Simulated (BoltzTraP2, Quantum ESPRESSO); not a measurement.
**Carriers in KF**

Aim: where do the bands of KF have their extrema, how heavy are electrons and holes, and what Seebeck coefficient follows?

Method: DFT LDA, scalar-relativistic, plane waves, GBRV ultrasoft pseudopotentials, in Quantum ESPRESSO 7.5.

**1. The structure**

It takes space group Pm-3m (No. 221, cubic). Conventional cell: a = 3.259 Å, b = 3.259 Å, c = 3.259 Å, α = 90.00°, β = 90.00°, γ = 90.00°. Nearest to K lie 8 F at 2.82 Å. F has 8 K at 2.82 Å nearest. Farther neighbours and most contacts between anions are not listed.

**2. A first look on a coarse mesh**

A cheap first run: it tells metal from semiconductor and sets the mesh and the occupations of what follows.

The input, probe.in:

```
&control
   calculation = 'scf'
   prefix = 'x'
   outdir = './tmp'
   pseudo_dir = './pseudo'
   tprnfor = .true.
   tstress = .true.
   verbosity = 'high'
/
&system
   ibrav = 0
   nat = 2
   ntyp = 2
   ecutwfc = 45.0
   ecutrho = 270.0
   occupations = 'smearing'
   smearing = 'gaussian'
   degauss = 0.01
/
&electrons
   conv_thr = 1.0d-07
   mixing_beta = 0.7
   electron_maxstep = 100
/
ATOMIC_SPECIES
 K      39.0983  K.upf
 F      18.9984  F.upf
CELL_PARAMETERS angstrom
     3.258955000    0.000000000    0.000000000
     0.000000000    3.258955000    0.000000000
     0.000000000    0.000000000    3.258955000
ATOMIC_POSITIONS crystal
 K      0.000000000   0.000000000   0.000000000
 F      0.500000000   0.500000000   0.500000000
K_POINTS automatic
 6 6 6 0 0 0
```

Started as:

```bash
> OMP_NUM_THREADS=1 mpirun -n 4 pw.x -nk 4 -in probe.in > probe.out
```

The program printed:

```text
Program PWSCF v.7.5

     This program is part of the open-source Quantum ESPRESSO suite
     for quantum simulation of materials; please cite
         "P. Giannozzi et al., J. Phys.:Condens. Matter 21 395502 (2009);
         "P. Giannozzi et al., J. Phys.:Condens. Matter 29 465901 (2017);
         "P. Giannozzi et al., J. Chem. Phys. 152 154105 (2020);
     in publications or presentations arising from this work. More details at

     Message from routine setup:
     using ibrav=0 with symmetry is DISCOURAGED, use correct ibrav instead

     G-vector sticks info
     --------------------
     sticks:   dense  smooth     PW     G-vecs:    dense   smooth      PW
     Sum         805     545    177                17461     9459    1743

     Using Slab Decomposition

     bravais-lattice index     =            0
     lattice parameter (alat)  =       6.1585  a.u.
     unit-cell volume          =     233.5779 (a.u.)^3
     number of atoms/cell      =            2
     number of atomic types    =            2
     number of electrons       =        16.00
     number of Kohn-Sham states=           12
     kinetic-energy cutoff     =      45.0000  Ry
     charge density cutoff     =     270.0000  Ry
     scf convergence threshold =      1.0E-07
     mixing beta               =       0.7000
     number of iterations used =            8  plain     mixing
     Exchange-correlation=  SLA  PZ   NOGX NOGC
                           (   1   1   0   0   0   0   0)

     celldm(1)=   6.158532  celldm(2)=   0.000000  celldm(3)=   0.000000
     celldm(4)=   0.000000  celldm(5)=   0.000000  celldm(6)=   0.000000

     crystal axes: (cart. coord. in units of alat)
               a(1) = (   1.000000   0.000000   0.000000 )
               a(2) = (   0.000000   1.000000   0.000000 )
               a(3) = (   0.000000   0.000000   1.000000 )

     reciprocal axes: (cart. coord. in units 2 pi/alat)
               b(1) = (  1.000000  0.000000  0.000000 )
               b(2) = (  0.000000  1.000000  0.000000 )
               b(3) = (  0.000000  0.000000  1.000000 )

     PseudoPot. # 1 for K  read from file:
     ./pseudo/K.upf
     Pseudo is Ultrasoft + core correction, Zval =  9.0
     Using radial grid of  841 points,  6 beta functions with:
                l(1) =   0
                l(2) =   0
                l(3) =   1
                l(4) =   1
                l(5) =   2
                l(6) =   2
     Q(r) pseudized with  6 coefficients,  rinner =    1.500   1.500   1.500
                                                       1.500   1.500

     PseudoPot. # 2 for F  read from file:
     ./pseudo/F.upf
     Pseudo is Ultrasoft, Zval =  7.0
     Using radial grid of  799 points,  4 beta functions with:
                l(1) =   0
                l(2) =   0
                l(3) =   1
                l(4) =   1
     Q(r) pseudized with  8 coefficients,  rinner =    0.950   0.950   0.950

     atomic species   valence    mass     pseudopotential
     K                 9.00    39.09830     K ( 1.00)
     F                 7.00    18.99840     F ( 1.00)

     48 Sym. Ops., with inversion, found

                                    s                        frac. trans.

      isym =  1     identity

 cryst.   s( 1) = (     1          0          0      )
                  (     0          1          0      )
                  (     0          0          1      )

 cart.    s( 1) = (  1.0000000  0.0000000  0.0000000 )
                  (  0.0000000  1.0000000  0.0000000 )
                  (  0.0000000  0.0000000  1.0000000 )

      isym =  2     180 deg rotation - cart. axis [0,0,1]

 cryst.   s( 2) = (    -1          0          0      )
                  (     0         -1          0      )
                  (     0          0          1      )

 cart.    s( 2) = ( -1.0000000  0.0000000  0.0000000 )
                  (  0.0000000 -1.0000000  0.0000000 )
                  (  0.0000000  0.0000000  1.0000000 )

      isym =  3     180 deg rotation - cart. axis [0,1,0]

 cryst.   s( 3) = (    -1          0          0      )
                  (     0          1          0      )
                  (     0          0         -1      )

 cart.    s( 3) = ( -1.0000000  0.0000000  0.0000000 )
                  (  0.0000000  1.0000000  0.0000000 )
                  (  0.0000000  0.0000000 -1.0000000 )

      isym =  4     180 deg rotation - cart. axis [1,0,0]

 cryst.   s( 4) = (     1          0          0      )
                  (     0         -1          0      )
                  (     0          0         -1      )

 cart.    s( 4) = (  1.0000000  0.0000000  0.0000000 )
                  (  0.0000000 -1.0000000  0.0000000 )
                  (  0.0000000  0.0000000 -1.0000000 )

      isym =  5     180 deg rotation - cart. axis [1,1,0]

 cryst.   s( 5) = (     0          1          0      )
[...]
cart.    s( 5) = (  0.0000000  1.0000000  0.0000000 )
[...]
isym =  6     180 deg rotation - cart. axis [1,-1,0]

 cryst.   s( 6) = (     0         -1          0      )
[...]
cart.    s( 6) = (  0.0000000 -1.0000000  0.0000000 )
[...]
isym =  7      90 deg rotation - cart. axis [0,0,-1]

 cryst.   s( 7) = (     0         -1          0      )
[...]
cart.    s( 7) = (  0.0000000  1.0000000  0.0000000 )
[...]
isym =  8      90 deg rotation - cart. axis [0,0,1]

 cryst.   s( 8) = (     0          1          0      )
[...]
cart.    s( 8) = (  0.0000000 -1.0000000  0.0000000 )
[...]
isym =  9     180 deg rotation - cart. axis [1,0,1]

 cryst.   s( 9) = (     0          0          1      )
[...]
cart.    s( 9) = (  0.0000000  0.0000000  1.0000000 )
[...]
isym = 10     180 deg rotation - cart. axis [-1,0,1]

 cryst.   s(10) = (     0          0         -1      )
[...]
cart.    s(10) = (  0.0000000  0.0000000 -1.0000000 )
[...]
isym = 11      90 deg rotation - cart. axis [0,1,0]

 cryst.   s(11) = (     0          0         -1      )
[...]
cart.    s(11) = (  0.0000000  0.0000000  1.0000000 )
[...]
isym = 12      90 deg rotation - cart. axis [0,-1,0]

 cryst.   s(12) = (     0          0          1      )
[...]
cart.    s(12) = (  0.0000000  0.0000000 -1.0000000 )
[...]
isym = 13     180 deg rotation - cart. axis [0,1,1]

[...]
-24.1499 -16.2237  -8.0441  -7.6261  -7.3708   1.3637   1.9814   2.1535
    10.6450  11.4787  12.4356  14.4140

     occupation numbers
     1.0000   1.0000   1.0000   1.0000   1.0000   1.0000   1.0000   1.0000
     0.0000   0.0000   0.0000   0.0000

          k = 0.0000 0.1667-0.5000 (  1190 PWs)   bands (ev):

   -24.1170 -16.2241  -8.2181  -7.6166  -7.3427   1.1644   1.9721   2.1399
    11.3055  12.0776  12.1889  14.4365

     occupation numbers
     1.0000   1.0000   1.0000   1.0000   1.0000   1.0000   1.0000   1.0000
     0.0000   0.0000   0.0000   0.0000

          k = 0.0000 0.3333 0.3333 (  1197 PWs)   bands (ev):

   -24.0914 -16.1805  -8.1100  -8.0281  -7.3238   1.5127   1.7574   2.2009
    10.8547  11.4201  13.8222  14.4437

     occupation numbers
     1.0000   1.0000   1.0000   1.0000   1.0000   1.0000   1.0000   1.0000
     0.0000   0.0000   0.0000   0.0000

          k = 0.0000 0.3333-0.5000 (  1184 PWs)   bands (ev):

[...]
occupation numbers
[...]
k = 0.0000-0.5000-0.5000 (  1180 PWs)   bands (ev):

[...]
occupation numbers
[...]
k = 0.1667 0.1667 0.1667 (  1201 PWs)   bands (ev):

[...]
occupation numbers
[...]
k = 0.1667 0.1667 0.3333 (  1193 PWs)   bands (ev):

[...]
occupation numbers
[...]
k = 0.1667 0.1667-0.5000 (  1184 PWs)   bands (ev):

[...]
occupation numbers
[...]
k = 0.1667 0.3333 0.3333 (  1183 PWs)   bands (ev):

[...]
occupation numbers
[...]
k = 0.1667 0.3333-0.5000 (  1192 PWs)   bands (ev):

[...]
occupation numbers
[...]
k = 0.1667-0.5000-0.5000 (  1196 PWs)   bands (ev):

[...]
occupation numbers
[...]
k = 0.3333 0.3333 0.3333 (  1181 PWs)   bands (ev):

   -24.0106 -16.1110  -7.9955  -7.9669  -7.9669   1.4981   1.4981   1.6530
    12.0332  13.0368  13.0368  14.2268

     occupation numbers
     1.0000   1.0000   1.0000   1.0000   1.0000   1.0000   1.0000   1.0000
     0.0000   0.0000   0.0000   0.0000

          k = 0.3333 0.3333-0.5000 (  1188 PWs)   bands (ev):

   -23.9832 -16.0875  -8.1774  -7.9730  -7.9176   1.3594   1.4073   1.6180
    11.9988  12.7821  13.0820  14.2682

     occupation numbers
     1.0000   1.0000   1.0000   1.0000   1.0000   1.0000   1.0000   1.0000
     0.0000   0.0000   0.0000   0.0000

          k = 0.3333-0.5000-0.5000 (  1180 PWs)   bands (ev):

   -23.9566 -16.0633  -8.1447  -8.1447  -7.8970   1.3045   1.3045   1.4293
    12.0496  12.8028  12.8028  14.3182

     occupation numbers
     1.0000   1.0000   1.0000   1.0000   1.0000   1.0000   1.0000   1.0000
     0.0000   0.0000   0.0000   0.0000

          k =-0.5000-0.5000-0.5000 (  1208 PWs)   bands (ev):

   -23.9305 -16.0421  -8.0895  -8.0895  -8.0895   1.1878   1.1878   1.1878
    12.5518  12.5518  12.5518  17.0164

     occupation numbers
     1.0000   1.0000   1.0000   1.0000   1.0000   1.0000   1.0000   1.0000
     0.0000   0.0000   0.0000   0.0000

     the Fermi energy is     7.3728 ev

!    total energy              =    -105.75458987 Ry
     estimated scf accuracy    <       0.00000002 Ry
     smearing contrib. (-TS)   =      -0.00000000 Ry
     internal energy E=F+TS    =    -105.75458987 Ry

     The total energy is F=E-TS. E is the sum of the following terms:
     one-electron contribution =     -37.41477145 Ry
     hartree contribution      =      26.07535313 Ry
     xc contribution           =     -18.11572650 Ry
     ewald contribution        =     -76.29944504 Ry

     convergence has been achieved in   7 iterations

     Forces acting on atoms (cartesian axes, Ry/au):

     atom    1 type  1   force =     0.00000000    0.00000000    0.00000000
     atom    2 type  2   force =     0.00000000    0.00000000    0.00000000
     The non-local contrib.  to forces
     atom    1 type  1   force =     0.00000000    0.00000000    0.00000000
     atom    2 type  2   force =     0.00000000    0.00000000    0.00000000
     The ionic contribution  to forces
     atom    1 type  1   force =    -0.00000000   -0.00000000   -0.00000000
     atom    2 type  2   force =     0.00000000    0.00000000    0.00000000
     The local contribution  to forces
     atom    1 type  1   force =    -0.00000000    0.00000000    0.00000000
     atom    2 type  2   force =     0.00000000    0.00000000    0.00000000
     The core correction contribution to forces
     atom    1 type  1   force =     0.00000000    0.00000000    0.00000000
     atom    2 type  2   force =     0.00000000    0.00000000    0.00000000
     The Hubbard contrib.    to forces
     atom    1 type  1   force =     0.00000000    0.00000000    0.00000000
     atom    2 type  2   force =     0.00000000    0.00000000    0.00000000
     The SCF correction term to forces
     atom    1 type  1   force =    -0.00000000    0.00000000   -0.00000000
     atom    2 type  2   force =     0.00000000   -0.00000000    0.00000000

     Total force =     0.000000     Total SCF correction =     0.000000

     Computing stress (Cartesian axis) and pressure

          total   stress  (Ry/bohr**3)                   (kbar)     P=      -60.95
  -0.00041430   0.00000000   0.00000000          -60.95        0.00        0.00
   0.00000000  -0.00041430   0.00000000            0.00      -60.95        0.00
   0.00000000   0.00000000  -0.00041430            0.00        0.00      -60.95

     kinetic stress (kbar)  15088.42      0.00      0.00
                                0.00  15088.42      0.00
                                0.00      0.00  15088.42

     local   stress (kbar)  -5885.57     -0.00      0.00
                               -0.00  -5885.57      0.00
                                0.00      0.00  -5885.57

     nonloc. stress (kbar)   4821.67      0.00      0.00
                                0.00   4821.67      0.00
                                0.00      0.00   4821.67

     hartree stress (kbar)   5474.00      0.00     -0.00
                                0.00   5474.00     -0.00
                               -0.00     -0.00   5474.00

     exc-cor stress (kbar)  -3279.21      0.00      0.00
                                0.00  -3279.21      0.00
                                0.00      0.00  -3279.21

     corecor stress (kbar)   -262.71      0.00      0.00
                                0.00   -262.71     -0.00
                                0.00     -0.00   -262.71

     ewald   stress (kbar) -16017.55     -0.00     -0.00
                               -0.00 -16017.55     -0.00
                               -0.00     -0.00 -16017.55

     hubbard stress (kbar)      0.00      0.00      0.00
                                0.00      0.00      0.00
                                0.00      0.00      0.00

     DFT-D   stress (kbar)      0.00      0.00      0.00
[...]
XDM     stress (kbar)      0.00      0.00      0.00
[...]
dft-nl  stress (kbar)      0.00      0.00      0.00
                                0.00      0.00      0.00
                                0.00      0.00      0.00

     TS-vdW  stress (kbar)      0.00      0.00      0.00
                                0.00      0.00      0.00
                                0.00      0.00      0.00

     MDB     stress (kbar)      0.00      0.00      0.00
                                0.00      0.00      0.00
                                0.00      0.00      0.00

     3D-RISM stress (kbar)      0.00      0.00      0.00
                                0.00      0.00      0.00
                                0.00      0.00      0.00

     Writing all to output data dir ./tmp/x.save/ :
     XML data file, charge density, pseudopotentials, collected wavefunctions

   JOB DONE.
```

The job ended after 2.1 s (4 MPI ranks of Arm Neoverse V2, shared host; peak memory 0.08 GiB; 8 s of CPU time).

A gap read on the k-mesh alone can miss the band edges.

This step gave:

| Quantity | Value |
| --- | --- |
| free energy | -1438.8645 eV |
| energy per atom | -719.4322 eV |
| volume per atom | 17.31 Å³ |
| pressure | -6.095 GPa |
| gap on the ground-state mesh | 5.908 eV |

The cell starts stretched (-6.1 GPa), and the mesh shows a gap of 5.91 eV.

(Part 1 of 5 ends here.)

[Launcher and loader lines and one remark on files are left out of these logs.]

[Logs are printed without paths, hosts, clocks, repeated set-up lines and the standing remarks that a program may print on its own settings, such as how far it seeks lower states.]

[Hosts, paths, dates, database ids (printed as entryN), source tags and the programs' standing remarks are cut or masked in the printed files.]
